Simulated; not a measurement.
# Charge state −1 of V_P in BP (F-43m), part 2 of 2

Wanted: the geometry of V_P at charge −1 in BP (F-43m), and the states that it brings. We take a cell of 64 host atoms with 1 P taken out.

Plane-wave PAW DFT, r2SCAN; relaxation and single points of a defect supercell at fixed charge in a uniform background.

So far: Starting point; Geometry, r2SCAN.

## (3) Single point on the relaxed structure

Level of this step: plane-wave PAW DFT, r2SCAN; single point of a charged defect supercell on the structure relaxed with r2SCAN; PAW set soft_1.

The relaxed structure is kept and the sampling changed to a 2×2×2 shifted mesh. This run also reports how far each state near the gap is spread, and the spin density at the nuclei.

The sampling is now a 2×2×2 shifted mesh.

qm1_M2.point/input.yaml

```yaml
crystal:
  checkpoint: "../qm1_M2.relax.run"
  host: checkpoint
total_charge: -1
basis:
  ecutwfc: 500
  xc_grid: 2
hamiltonian:
  xc: r2scan
  pseudopotentials: { kind: paw, paw: { folder: soft_1 } }
kpoints:
  mp_grid: { grid: [2, 2, 2], shift: [0.5, 0.5, 0.5] }
magnetization:
  spin_polarized: true
  initial_magnetization: 2
  spin_locking: { lock_magnetization: hard }
scf:
  occupations: { method: fermi_dirac, width: 0.01 }
  max_iter: 60
output:
  forces: true
  eigenvalues: true
  charged_corrections:
    epsilon: 9.31
    static_epsilon: 9.42
    defect_position: [0.375, 0.375, 0.625]
  eigenstates: { localisation: true }
  populations: true
  efg: {}
checkpoint:
  read: "../qm1_M2.relax.run"
  write: "../qm1_M2.point.run"
  compress: false
  write_wavefunctions: false
  write_every: 100000
```

Run with:

```sh
$ dft run input.yaml --threads 4 --pin off --max-ram 7536MiB --backend cpu --events-out ev --progress --plain --runs-dir out
```

Numbers of over 12 decimals in the logs are rounded to 6 here.

Output:

```text
[...]
crystal.checkpoint: the structure is that of <dir>, a `relax` run, at its step 5: its result, under r2scan at a charge of -1 e; 63 atoms read, 0 with a starting moment; crystal.structure_sha256 for this input is
[...]
Crystal: 63 atoms, lattice volume = 746.819 Å³
Basis set: ecut = 500 eV, 18949 PW (Γ), exchange–correlation on 144×144×144 points (8 copies of the dense FFT grid, shifted against one another)
Bands: 190, of which v1, the nominal top of the filled ones, is band 126 counted from 1 (125 counted from 0)
Symmetry: 1 space group operations
[...]
k-points: 4 of 8 (time reversal used)
[...]
Stability of the state it starts from, as read at its close in the collinear treatment: not read, because the mixer in use, unlike msr1, does not test its closes by its own steps (another_mixer); its run was given moments
Starting moments: Σ|m| = 2 μB on 63 of 63 sites; this step starts from the density that it was given
[...]
SCF iter  11: F=-28558.937189 eV  HF=-28558.937189 eV  |F-HF|=6.74e-9  |Δ(HF+E_count)|=   2.56e-8  Δρ=6.82e-7 (↑6.12e-7 ↓6.82e-7)  dr2=1.25e-8  dr2_τ=5.16e-11  dr2_m=3.02e-10  M=2.000 μB ∫|m|=3.413 μB  ethr=1.99e-11  ⟨swp⟩=4.4  Hψ=3851  notcnv=0
SCF 1 converged in 11 iterations: F = -28558.937189 eV  dr2 = 1.25e-8
[...]
this state was not tested for a lower state beside it, because the mixer in use, unlike msr1, does not test its closes by its own steps (another_mixer; see scf.mixing.algorithm and scf.lower_state_search)
SCF converged after 11 iterations
Magnetization: 2.0000 μB (127.0000 up, 125.0000 down)
Absolute magnetization: 3.4243 μB (∫|ρ↑−ρ↓|, with the PAW one-centre terms)
[...]
Per-site moments (μB) at R_I (Å): [(0.00123032, 0.810763), (0.020224, 0.806641), (0.025174, 0.804740), [... 60 left out ...]
Free energy (F): -28558.937189 eV
[...]
Internal energy: -28558.937189 eV  (E = F + TS)
E sigma→0 (E₀):  -28558.937189 eV
Fermi energy:    10.039293 (↑ 10.171061, ↓ 9.429443) eV
[...]
--- Forces (eV/Å), atoms counted from 1 ---
  atom   1  B      0.03947647     0.04212712    -0.04028059
  atom   2  B      0.03379259     0.03658044     0.00526169
  [... 3 atoms left out ...]
  atom   6  P     -0.03024209    -0.03007754    -0.07317676
  [... 5 atoms left out ...]
  atom  12  B      0.08820725     0.08754246     0.03494089
  [... 2 atoms left out ...]
  atom  15  P      0.03369019     0.01307161     0.10741298
  [... 6 atoms left out ...]
  atom  22  P      0.03923284    -0.08260853    -0.01338555
  [... 3 atoms left out ...]
  atom  26  B      0.01339433     0.04018172    -0.06589784
  [... 1 atom left out ...]
  atom  28  P     -0.08203260     0.03423824    -0.01250037
  [... 12 atoms left out ...]
  atom  41  B      0.01667824     0.02030819    -0.04730047
  [... 2 atoms left out ...]
  atom  44  P      0.01110845     0.03214645     0.10582792
  atom  45  P     -0.12345190    -0.12313349    -0.02881764
  [... 10 atoms left out ...]
  atom  56  B      0.04062331     0.00871093    -0.06976708
  [... 7 atoms left out ...]
  max |Σ_I F_I| component: 4.21e-3 eV/Å
--- PAW observables at the nuclei: V_zz in 10²¹ V/m², potentials from the cell's mean, atoms counted from 1 ---
  [... 10 lines on atoms farther from the defect left out ...]
  atom   6  P  V_zz =    -1.365800   η = 0.5439   by run symmetry: allowed
            electrostatic potential = -1494.837433 V   contact ρ = 16083.829883 e/Å³   contact ρ_s (e/Å³): all electrons -0.275169, valence -0.246424
  [... 10 lines on atoms farther from the defect left out ...]
  atom  12  B  V_zz =    +0.301494   η = 0.1429   by run symmetry: allowed
[...]
atom  15  P  V_zz =    +1.134947   η = 0.6613   by run symmetry: allowed
[...]
atom  22  P  V_zz =    -1.303583   η = 0.7110   by run symmetry: allowed
[...]
atom  26  B  V_zz =    +0.315463   η = 0.2913   by run symmetry: allowed
[...]
atom  28  P  V_zz =    -1.308161   η = 0.7015   by run symmetry: allowed
[...]
atom  41  B  V_zz =    +1.292200   η = 0.0016   by run symmetry: allowed
[...]
atom  44  P  V_zz =    +1.131739   η = 0.6662   by run symmetry: allowed
[...]
atom  45  P  V_zz =    +0.933926   η = 0.7209   by run symmetry: allowed
[...]
atom  56  B  V_zz =    +0.316088   η = 0.2955   by run symmetry: allowed
[...]
--- Charged-cell corrections in eV (Makov–Payne, q = -1.000 e, ε = 9.310 of the electrons, 9.420 with the ions) ---
[...]
E_corr1          = +0.241846  (monopole, q²α_M/2εL)
  F Makov-Payne    = n/a  (the rows are of the electrons' constant alone; dft place-levels tells what screens the charge)
[...]
--- Band table (eV; the first three rows and the last of 8) ---
[...]
[... further k-points left out ...]
--- Löwdin populations: 63 sites ---
  site symbol       q [e]    m [muB]
     0      B      3.6367     0.0025
     1      B      3.6429     0.0397
  [... 3 atoms left out ...]
     5      P      4.2835    -0.0361
  [... 5 atoms left out ...]
    11      B      3.6368     0.7025
  [... 2 atoms left out ...]
    14      P      4.2961     0.0260
  [... 6 atoms left out ...]
    21      P      4.2913    -0.0355
  [... 3 atoms left out ...]
    25      B      3.6307     0.6966
  [... 1 atom left out ...]
    27      P      4.2911    -0.0355
  [... 12 atoms left out ...]
    40      B      3.5482    -0.4867
  [... 2 atoms left out ...]
    43      P      4.2960     0.0260
    44      P      4.2922     0.0255
  [... 10 atoms left out ...]
    55      B      3.6304     0.6961
  [... 7 atoms left out ...]
  spilling = 0.008747 (of n_electrons = 252.000000)
```

Wall time 3.1 min (4 threads of Arm Neoverse V1, shared host); peak memory 4 GiB; 12 min of CPU time.

Under r2SCAN at a 2×2×2 shifted mesh the largest force component on this structure is 0.12 eV/Å, so it isn't at rest in these settings.

States next to the filling edge at the first k-point, on the run's own zero (eigenstates.tsv). The participation number counts the atoms that a state is spread over, of 63; bands count from 0.

```tsv
spin	band	energy (eV)	occupation	participation	largest share on	share
down	119	7.487	1.00	47.3	P55	0.05
down	120	7.503	1.00	48.4	P55	0.05
down	121	7.671	1.00	54.7	P22	0.02
down	122	8.228	1.00	48.0	B41	0.07
down	123	8.285	1.00	58.1	B18	0.02
down	124	8.665	1.00	10.0	B41	0.28
down	125	10.591	0.00	15.1	B12	0.19
down	126	10.843	0.00	49.8	B12	0.07
down	127	10.862	0.00	58.8	P39	0.02
down	128	10.890	0.00	55.8	B12	0.05
down	129	11.098	0.00	38.6	B56	0.07
up	121	7.651	1.00	54.8	B32	0.02
up	122	8.170	1.00	27.9	B56	0.11
up	123	8.207	1.00	56.2	B58	0.03
up	124	8.312	1.00	37.1	B41	0.07
up	125	9.441	1.00	5.7	B12	0.40
up	126	9.915	1.00	7.2	B26	0.26
up	127	10.792	0.00	16.8	B41	0.21
up	128	10.853	0.00	59.2	P39	0.02
up	129	10.871	0.00	51.0	B41	0.07
up	130	10.971	0.00	42.9	B41	0.09
up	131	11.409	0.00	60.6	P61	0.02
```

Under r2SCAN at the first k-point of a 2×2×2 shifted mesh, the highest filled state is spin up, spread over 7 of 63 atoms, and the lowest empty one, 0.68 eV above it, is spin down, spread over 15 of 63 atoms.

Löwdin populations of the atoms near the centre, and their excess over far atoms of the same element, which can also hold differences between inequivalent host sites (the log counts sites from 0):

```tsv
atom	distance from the centre (Å)	electrons	excess
B41	2.04	3.548	-0.092
B56	2.10	3.630	-0.010
B26	2.11	3.631	-0.009
B12	2.13	3.637	-0.003
P44	3.17	4.296	-0.021
P22	3.17	4.291	-0.025
P15	3.17	4.296	-0.020
P28	3.17	4.291	-0.025
```

The largest moments in the atoms' spheres: B12 0.27, B26 0.26, B56 0.26, B41 -0.17, B9 0.03, B3 0.03 μB.

Contact couplings A = (2/3) μ0 ge μB gN μN ρs / (2S h), for each element's most abundant magnetic isotope:

```tsv
atom	isotope	distance from the centre (Å)	contact spin density (e/Å³)	A (MHz)
B56	11B	2.10	0.968	102.8
B26	11B	2.11	0.965	102.6
B12	11B	2.13	0.901	95.7
B41	11B	2.04	-0.563	-59.8
P39	31P	6.41	0.290	38.9
P63	31P	6.41	0.287	38.5
P23	31P	6.41	0.286	38.4
P6	31P	3.19	-0.275	-36.9
P28	31P	3.17	-0.262	-35.1
P22	31P	3.17	-0.261	-35.0
```

From the caveats of place-levels on the r2SCAN run of this state at a 2×2×2 shifted mesh, each cut to its opening words:

- charge −1 (2 μB): it parts from the run at its places by a charge that spreads by about 1.9 Å along one vector (1.6 Å or more is wide), by its potential at epsilon 9.31, taken [...]
- charge −1 (2 μB): flagged: stability check not made

## (4) Summary of results

| Property | Result |
| --- | --- |
| charge | −1 |
| total moment | 2.00 μB, locked in the input |
| energy gained in the first finished relaxation of this state as set up | 2.12 eV, from the randomly displaced start |
| largest displacement from the ideal sites | 0.17 Å |
| atoms nearest to the centre | B 2.04, B 2.10, B 2.11, B 2.13, P 3.17, P 3.17, P 3.17, P 3.17, P 3.18, P 3.19, P 3.19, P 3.20, P 3.20, P 3.20 Å |
| correction by place-levels, image charge and alignment (r2SCAN) | 0.53 eV |
| highest filled state at the first k-point | spin up, spread over 7 of 63 atoms |
| lowest empty state at the first k-point | 0.68 eV above it, spin down, spread over 15 of 63 atoms |
| largest contact hyperfine coupling | 103 MHz (11B, B56) |

What this shows: At charge −1 the cell relaxes by 2.12 eV from its start (a figure that depends in part on that start) in its first finished relaxation; after the last one (r2SCAN) atoms stand up to 0.17 Å from the ideal sites; at the first k-point the highest filled state is spread over 7 of 63 atoms and the lowest empty one lies 0.68 eV above it. place-levels (r2SCAN) holds charge −1 at 2 μB (lowest) and 0 μB (0.27 eV over the lowest), and puts (0/−1) at 1.22 eV above the valence top, with a gap of 1.37 eV. The energy fell by 2.123 eV from the randomly displaced start; against the sites as typed, B12 ends farthest off, by 0.17 Å, once the mean shift is taken out. Against a neutral run at the same places, place-levels reads the difference in charge as wide (1.89 Å where it is widest against the cell, wide from 1.57 Å); the carrier so read can be that of either run. What this leaves open: r2SCAN makes the gap too small and tends to spread out bound carriers; force components of up to 0.12 eV/Å remain in a run at the final settings.

[Logs are printed without paths, hosts, clocks, repeated set-up lines and the standing remarks that a program may print on its own settings, such as how far it seeks lower states.]

[Hosts, paths, dates, database ids (printed as entryN), source tags and the programs' standing remarks are cut or masked in the printed files.]

[A defect's name tells the site on which it was built; relaxed atoms can leave that site.]

[For some hosts the program warned that the k-mesh of the response run may be too coarse for force constants and the static dielectric constant; such warnings are not shown here.]
